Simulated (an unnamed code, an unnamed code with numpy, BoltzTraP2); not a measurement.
**What limits the mobility in Al2O3 (Corundum)**

Estimate the carrier mobilities of Al2O3 (Corundum) from masses, dielectric constants, phonons and deformation potentials.

Calculated with the unnamed code; DFT LDA, scalar-relativistic, plane waves, PAW.

**What experiment says.**

For Al2O3, corundum (single-crystal c-plane substrate), “Raman Spectroscopy and Spectral Signatures of AlScN/Al2O3” (2022, pmc:9693301) gives, by micro-Raman, 532 nm: Raman mode (A1g) about 416.7 cm⁻¹.

“A Controllable and Highly Propagative Hybrid Surface Plasmon-Phonon Polariton in a CdZnO-based Two-Interface System” (2019, arxiv:1905.08660) reports for Al2O3, corundum, by infrared reflectance with oscillator fit (bare r-plane substrate): infrared mode (Eu(1) TO, planar mode) 385 cm⁻¹ [fit to r-plane substrate reflectance at 45° p-polarization; weak mode, TO-LO splitting …]; infrared mode (Eu(2) TO, planar mode) 440 cm⁻¹ [oscillator fit to r-plane substrate reflectance at 45° p-polarization]; infrared mode (Eu(3) TO, planar mode) 570 cm⁻¹ [oscillator fit to r-plane substrate reflectance at 45° p-polarization]; infrared mode (Eu(4) TO, planar mode) 633 cm⁻¹ [oscillator fit to r-plane substrate reflectance at 45° p-polarization].

This is a report of a sequence of runs, with most program output left out.

### 1. Starting point

Symmetry: R-3c, No. 167, trigonal system. Conventional cell: a = 4.761 Å, b = 4.761 Å, c = 12.996 Å, α = 90.00°, β = 90.00°, γ = 120.00°. Nearest to Al lie 6 O at 1.85 to 1.97 Å. Nearest to O lie 4 Al at 1.85 to 1.97 Å. Farther neighbours and most contacts between anions are not listed.

### 2. The cell as tabulated

The cell keeps its given size, so that the results do not carry the functional's error in volume. The ions relax in it.

input.yaml reads:

```yaml
crystal:
  lattice:
    - [2.38025, 1.374238, 4.331867]
    - [-2.38025, 1.374238, 4.331867]
    - [0.0, -2.748476, 4.331867]
  atoms:
    - { symbol: Al, position: [0.35216, 0.35216, 0.35216] }
    - { symbol: Al, position: [0.14784, 0.14784, 0.14784] }
    - { symbol: Al, position: [0.64784, 0.64784, 0.64784] }
    - { symbol: Al, position: [0.85216, 0.85216, 0.85216] }
    - { symbol: O, position: [0.55668, 0.94332, 0.25] }
    - { symbol: O, position: [0.25, 0.55668, 0.94332] }
    - { symbol: O, position: [0.94332, 0.25, 0.55668] }
    - { symbol: O, position: [0.44332, 0.05668, 0.75] }
    - { symbol: O, position: [0.75, 0.44332, 0.05668] }
    - { symbol: O, position: [0.05668, 0.75, 0.44332] }
kpoints:
  mp_grid: { grid: [6, 6, 6] }
hamiltonian:
  xc: lda
scf:
  occupations: { method: gaussian, width: 0.02 }
output:
  forces: true
  stress: true
  eigenvalues: true
  populations: true
relax:
  adjacent_minimum: "off"
  f_tol: 0.001
  max_steps: 60
```

On the command line:

```
dft run input.yaml --threads 4 --pin off --max-ram 16384MiB --backend cpu --events-out ev --progress --plain --runs-dir out
```

Wall time 10 s (4 threads of Arm Neoverse N1, shared host); peak memory 0.42 GiB; 38 s of CPU time.

No atom moved by 0.005 Å in the relaxation.

Numbers from this step:

- free energy: -5399.8269 eV
- pressure: -5.238 GPa
- energy per atom: -539.9827 eV
- volume per atom: 8.502 Å³
- VBM k: 0, 0, 0
- CBM k: 0, 0, 0
- gap on the ground-state mesh: 6.179 eV
- direct gap on the ground-state mesh: 6.179 eV

### 3. Curvature at the band edges

The curvature is taken from levels at small steps around each extremum, in 13 directions and at two step lengths.

input.yaml reads:

```yaml
crystal:
  lattice:
    - [2.3802500188, 1.3742379891, 4.331867]
    - [-2.3802500188, 1.3742379891, 4.331867]
    - [0.0, -2.7484759782, 4.331867]
  atoms:
    - { symbol: Al, position: [0.3520371643, 0.3520371643, 0.3520371643] }
    - { symbol: Al, position: [0.1479628357, 0.1479628357, 0.1479628357] }
    - { symbol: Al, position: [0.6479628357, 0.6479628357, 0.6479628357] }
    - { symbol: Al, position: [0.8520371643, 0.8520371643, 0.8520371643] }
    - { symbol: O, position: [0.5556425398, 0.9443574602, 0.25] }
    - { symbol: O, position: [0.25, 0.5556425398, 0.9443574602] }
    - { symbol: O, position: [0.9443574602, 0.25, 0.5556425398] }
    - { symbol: O, position: [0.4443574602, 0.0556425398, 0.75] }
    - { symbol: O, position: [0.75, 0.4443574602, 0.0556425398] }
    - { symbol: O, position: [0.0556425398, 0.75, 0.4443574602] }
kpoints:
  mp_grid: { grid: [6, 6, 6] }
hamiltonian:
  xc: lda
scf:
  occupations: { method: gaussian, width: 0.01 }
  n_extra_bands: 16
output:
  eigenvalues: true
  eigenstates:
    kpoints:
      - [0.0, 0.0, 0.0]
      - [0.003030628, -0.003030628, 0.0]
      - [0.001749734, 0.001749734, -0.003499468]
      - [0.005515504, 0.005515504, 0.005515504]
      - [0.003380227, -0.000905729, -0.002474498]
      - [0.000905729, -0.003380227, 0.002474498]
      - [0.006043028, 0.001757073, 0.003900051]
      - [-0.001757073, -0.006043028, -0.003900051]
      [... 151 more points cut here ...]
checkpoint:
  read: start.run
  write: ck
  compress: false
  write_wavefunctions: false
  write_every: 100000
```

Wall time 11 s (4 threads); peak memory 0.49 GiB.

Numbers from this step:

* gap: 6.179 eV
* least direct gap at the extrema: 6.179 eV

Principal masses from central differences at 0.008 and 0.03 1/Å; none where several bands meet, where no mass tensor could be fitted or where the gap at the point is too small for a parabola. Band extrema:

```
      band  point  k1    k2    k3  valleys in the zone  degeneracy  E - E_VBM (eV)  direct gap there (eV)  m1 (m_e)  m2 (m_e)  m3 (m_e)  DOS mass of one valley (m_e)  conductivity mass (m_e)  non-parabolicity (1/eV)
conduction      Γ   0     0     0                    1           1           6.179                  6.179     0.382     0.382     0.411                         0.392                    0.391                        -
   valence      Γ   0     0     0                    1           1               0                  6.179         -         -         -                             -                        -                        -
   valence      F   0  -0.5  -0.5                    3           1          -0.237                  9.634      1.02      3.02      13.2                          3.44                     2.16                        -
```

The refined gap is 6.179 eV, within a few meV of the value on the ground-state mesh.

### 4. Deformation potentials

Levels of different cells share no zero. Differences between bands need none; single edges are taken against the potential at the nuclei.

This step: DFT LDA, scalar-relativistic, plane waves, PAW (unnamed code with numpy post-processing).

This step gave:

```
modulus for uniform scaling (Voigt)     : 236.6 GPa
conduction volume potential             : -11.17 eV, from the electrostatic potential at the nuclei
valence volume potential                : 1.193 eV, from the electrostatic potential at the nuclei
longitudinal constants                  : 464.1, 464.1, 466.9 GPa, along x, y and z of the run's Cartesian frame, ions relaxed
bulk modulus                            : 236.3 GPa
volume deformation potential of the gap : -12.37 eV, dE_gap/dlnV
pressure coefficient of the gap         : 52.3 meV/GPa
```

Central differences at +-0.005; hydro per unit volume strain; mean over a degenerate set; potential at the nuclei: smooth potential under a Gaussian of 0.2 Å, mean over atoms; neither reference gives absolute potentials; axial rows are left out, since a level close to the edge can cross it under strain. Deformation, by row:

```
strain        band  point  kx (Å⁻¹)  ky (Å⁻¹)  kz (Å⁻¹)  dE/d(strain), from the electrostatic potential at the nuclei (eV)  the same from the deepest semicore band (eV)  lowest branch less the mean (eV)  highest branch less the mean (eV)
 hydro  conduction      Γ         0         0         0                                                             -11.17                                             -                                 -                                  -
 hydro     valence      Γ         0         0         0                                                              1.193                                             -                                 -                                  -
```

One per cent more volume, by uniform scaling, moves the gap of 6.18 eV by -124 meV.

### 5. Linear response at Γ

Polar scattering is set by the two dielectric constants and the longitudinal optical modes, which linear response at the zone centre gives.

This step: DFT LDA, scalar-relativistic, plane waves, PAW (unnamed code).

input.yaml, the sections that differ from step 3:

```yaml
scf:
  occupations: { method: fixed }
output:
  eigenvalues: true
phonons:
  method: dfpt
  dielectric: true
  rigid_motions: translations
# crystal, kpoints, hamiltonian: as in step 3
# checkpoint: removed
```

Elapsed: 2.6 min, on 4 threads; peak memory 1.4 GiB.

This step gave:

| Quantity | Value |
| --- | --- |
| point group | -3m |

ε∞:

```
3.27 0.00 0.00
0.00 3.27 0.00
0.00 0.00 3.23
```

ε₀ (ions relaxed, fixed cell):

```
 9.83  0.00  0.00
 0.00  9.83  0.00
 0.00  0.00 11.92
```

Born charge (rows field, columns displacement) (e), principal values of the symmetric part by kind of site:

| atom | atoms with these values | low | middle | high | mean |
| --- | --- | --- | --- | --- | --- |
| Al1 | 4 | 2.95 | 2.98 | 2.98 | 2.97 |
| O5 | 6 | -2.24 | -2.08 | -1.61 | -1.98 |

In full for Al1:

```
 2.98 -0.03  0.00
 0.03  2.98  0.00
 0.00  0.00  2.95
```

No LO-TO term; unit eigenvectors of the mass-weighted matrix. Modes at Γ, with each element's share of the kinetic energy:

| mode | frequency (cm⁻¹) | symmetry | Al % | O % |
| --- | --- | --- | --- | --- |
| 1 | 0.0 | - | 53 | 47 |
| 2 | 0.0 | - | 53 | 47 |
| 3 | 0.0 | - | 53 | 47 |
| 4 | 297.2 | A2g | 98 | 2 |
| 5 | 365.9 | Eg | 2 | 98 |
| 6 | 365.9 | Eg | 2 | 98 |
| 7 | 374.3 | Eu | 73 | 27 |
| 8 | 374.3 | Eu | 73 | 27 |
| 9 | 386.2 | A2u | 35 | 65 |
| 10 | 406.5 | A1g | 98 | 2 |
| 11 | 418.6 | Eg | 43 | 57 |
| 12 | 418.6 | Eg | 43 | 57 |
| 13 | 425.5 | Eu | 40 | 60 |
| 14 | 425.5 | Eu | 40 | 60 |
| 15 | 434.8 | Eg | 70 | 30 |
| 16 | 434.8 | Eg | 70 | 30 |
| 17 | 514.3 | A2g | 1 | 99 |
| 18 | 550.4 | Eu | 27 | 73 |
| 19 | 550.4 | Eu | 27 | 73 |
| 20 | 560.4 | - | 80 | 20 |
| 21 | 560.4 | - | 80 | 20 |
| 22 | 560.7 | - | 12 | 88 |
| 23 | 588.4 | A1u | 84 | 16 |
| 24 | 610.9 | Eu | 6 | 94 |
| 25 | 610.9 | Eu | 6 | 94 |
| 26 | 621.6 | A1g | 2 | 98 |
| 27 | 674.1 | A1u | 16 | 84 |
| 28 | 723.7 | Eg | 4 | 96 |
| 29 | 723.7 | Eg | 4 | 96 |
| 30 | 728.1 | A2g | 2 | 98 |

Displacements in mode 4 (297.2 cm⁻¹), the largest set to 1:
```
Al1  0.00  0.00  1.00
Al2  0.00  0.00  1.00
Al3  0.00  0.00 -1.00
Al4  0.00  0.00 -1.00
O5   0.00  0.16 -0.05
O6  -0.14 -0.08 -0.05
O7   0.14 -0.08 -0.05
O8   0.00 -0.16  0.05
O9   0.14  0.08  0.05
O10 -0.14  0.08  0.05
```

Displacements in mode 8 (374.3 cm⁻¹), the largest set to 1:
```
Al1 -0.22 -0.98  0.00
Al2 -0.07  1.00  0.00
Al3 -0.22 -0.98  0.00
Al4 -0.07  1.00  0.00
O5   0.41  0.01 -0.06
O6   0.05 -0.23 -0.68
O7   0.02  0.19  0.74
O8   0.41  0.01 -0.06
O9   0.05 -0.23 -0.68
O10  0.02  0.19  0.74
```

The ions raise the dielectric constant from 3.26 to 10.5, as means over the axes. At Γ itself the modes leave out the LO-TO term; with it the longitudinal polar modes lie above their transverse partners.

### 6. Models fed with these numbers

The masses and dielectric data now enter closed formulas: Feynman's polaron for polar coupling, and, with the potentials and the stiffness, relaxation times for acoustic, polar and impurity scattering.

This step: DFT LDA, scalar-relativistic, plane waves, PAW (unnamed code with numpy post-processing).

This step gave:

* electron hydrogenic level: 48.1 meV, effective-mass donor or acceptor, conductivity mass and static constant
* electron bohr radius: 14.2 Å

Parabolic valleys; elastic rates added, polar scattering with in-scattering (Rode's ladder). Electrons at 300 K, model:

```
n = N_ionised (cm^-3)  mobility (cm²/Vs)  |S| (uV/K)  conductivity (S/cm)  power factor (uW/cm K²)
              1.00e15                474         935               0.0759                   0.0663
              1.00e16                460         738                0.737                    0.402
              1.00e17                399         548                 6.39                     1.92
              1.00e18                261         361                 41.9                     5.47
              1.00e19                134         166                  215                     5.96
              1.00e20                 75          47                 1200                     2.62
```

Isotropic Froehlich model, one effective LO mode; binding, v, w, mass and radius near 0 K, while the mobility takes v and w at 300 K. Polarons, by row:

| carrier | Froehlich alpha | alpha hw (meV) | Feynman binding energy (meV) | v | w | model mass v²/w² (band masses) | radius (Å) | Hellwarth mobility at 300 K (cm²/Vs) |
| --- | --- | --- | --- | --- | --- | --- | --- | --- |
| electron | 1.51 | 159 | 163 | 3.13 | 2.74 | 1.3 | 19.6 | 124 |
| hole | 7.69 | 812 | 978 | 7.1 | 1.42 | 24.8 | 1.25 | 0.866 |

300 K, model. Mobility, electron, mobility against carriers:

```csv
carriers (cm^-3),"mobility, electron, mobility (cm²/Vs)"
1.0e15,474
1.0e16,460
1.0e17,399
1.0e18,261
1.0e19,134
1.0e20,75
```

Models at n = N_ionised = 1e16 cm^-3; no intervalley or optical deformation scattering. Table of electron mobility by temperature; values in cm²/Vs:

| temperature (K) | Hellwarth polaron | acoustic | polar optical | impurity | total |
| --- | --- | --- | --- | --- | --- |
| 100 | 1.6e5 | 13300 | 2.2e6 | 10900 | 4450 |
| 150 | 4040 | 7260 | 37800 | 17300 | 3440 |
| 200 | 678 | 4710 | 4970 | 24400 | 1870 |
| 300 | 124 | 2570 | 610 | 39900 | 460 |
| 400 | 55.3 | 1670 | 198 | 57100 | 171 |
| 500 | 34.7 | 1190 | 96.6 | 75700 | 87.7 |
| 700 | 20.7 | 720 | 41.3 | 1.2e5 | 38.8 |

Models at n = N_ionised = 1e16 cm^-3; no intervalley or optical deformation scattering. The hole mobility, Hellwarth polaron by temperature:

```
temperature (K)  hole mobility, Hellwarth polaron (cm²/Vs)
            100                                       1340
            150                                       34.3
            200                                        5.6
            300                                      0.866
            400                                      0.316
            500                                      0.166
            700                                     0.0816
```

Formulas: α = (e²/4πε₀ħ)(1/ε∞ − 1/ε₀)√(m/2ħω) with the density-of-states mass of one valley; Feynman's variational v and w at temperature (Ōsaka), with Hellwarth's mobility on the conductivity mass; acoustic rate ∝ D² kT g(E)/C; Brooks–Herring impurities; elastic rates added at each energy, and the polar term solved with its in-scattering on Rode's ladder of energies E ± ħω; hydrogenic level 13.6 eV · m/ε₀² on the conductivity mass. The relaxation-time rows were computed again from the same inputs, since a first pass had left out the in-scattering and read low.

The models took:

| Item | Value |
| --- | --- |
| masses from | DFT LDA, scalar-relativistic, plane waves, PAW  |
| coupling from | DFT LDA, scalar-relativistic, plane waves, PAW  |
| ε∞ | 3.256  |
| ε static | 10.53  |
| LO energy | 105.5 meV, effective (Hellwarth-Biaggio B) |
| longitudinal modulus | 465 GPa |
| potential reference | electrostatic potential at the nuclei  |
| electron DOS mass | 0.392 m_e, one valley and band |
| electron conductivity mass | 0.391 m_e |
| electron valleys or bands | 1  |
| electron deformation potential | 10.74 eV (0.5 at least) |
| hole DOS mass | 10.2 m_e, one valley and band |
| hole conductivity mass | 3.55 m_e |
| hole valleys or bands | 1  |

### 7. Outcome

```yaml
electron_polaron: α = 1.51, binding 163 meV, Hellwarth mobility (polar modes) 124 cm²/Vs at 300 K
hole_polaron: α = 7.69, binding 978 meV, Hellwarth mobility (polar modes) 0.866 cm²/Vs at 300 K
electron_mobility_model_300_k_1e17_cm_minus3: 399 cm²/Vs
electron_hydrogenic_level: 48.1 meV, effective-mass donor or acceptor, conductivity mass and static constant
electron_bohr_radius: 14.2 Å
```

In words: The relaxation-time mobilities include in-scattering, computed again from the inputs after a first pass without it. The electron couples with intermediate strength. The hole couples strongly (α over 6): the continuum model fails near the lattice spacing, and a small polaron is likely. No relaxation-time mobility is given for the hole: its polar coupling is too strong for a scattering picture. The continuum model cannot tell whether a carrier traps itself on a few atoms, as holes do in many halides and oxides. The polaron radius of the hole lies under the size of the cell, where the continuum picture fails. Two models stand side by side: the polaron model dresses the carrier and counts polar modes alone, while the relaxation-time model keeps the bare mass and adds acoustic and impurity scattering, so their mobilities need not agree. Hellwarth's formula also reads low where kT is well under the phonon energy, by about 3kT/2ħω. For electrons at 300 K and 1e16 cm⁻³ the polar optical scattering limits the model's mobility. These are closed-form models on parabolic, isotropic bands, good for trends. They leave out intervalley, optical deformation and piezoelectric scattering, so where polar coupling is weak the mobilities can be several times too high, for holes up to ten times. Semilocal functionals usually give gaps that are too small, and light masses that are too light along with them. The cell is held at the given size, where this functional leaves a pressure of -5.2 GPa; gaps, masses and elastic constants belong to that cell. Heavy hole masses rest on level differences of a few meV, which the changing plane-wave count disturbs at this cutoff; they can be off by a quarter.

Computed beside measured:

| quantity | measured | LDA |
| --- | --- | --- |
| Raman mode, A1g (cm⁻¹) | 416.7 | 406 (-2.4 %) |
| infrared mode, Eu(1) TO, planar mode (cm⁻¹) | 385 | 374 (-2.8 %) |
| infrared mode, Eu(2) TO, planar mode (cm⁻¹) | 440 | 426 (-3.3 %) |
| infrared mode, Eu(3) TO, planar mode (cm⁻¹) | 570 | 550 (-3.4 %) |
| infrared mode, Eu(4) TO, planar mode (cm⁻¹) | 633 | 611 (-3.5 %) |

Measured values from pmc:9693301 (2022) and arxiv:1905.08660 (2019).

Verdict: Measured modes were matched to the nearest mode of that symmetry; at LDA, 5 of them have a partner, and the computed frequencies miss them by 3.1 % on average (mean signed -3.1 %), which is fair agreement. 2 further measured lines are left out: they lack a usable label, or no computed mode of their label or degeneracy could be paired (by label, or within 15 % without labels). The grades are ours: good and fair within 3 and 7 % for the Raman mode and 3 and 7 % for the infrared mode. For Raman mode and infrared mode the calculation has a static lattice, without zero-point motion or thermal motion.

[Launcher and loader lines and one remark on files are left out of these logs.]

[Logs are printed without paths, hosts, clocks, repeated set-up lines and the standing remarks that a program may print on its own settings, such as how far it seeks lower states.]

[Hosts, paths, dates, database ids (printed as entryN), source tags and the programs' standing remarks are cut or masked in the printed files.]
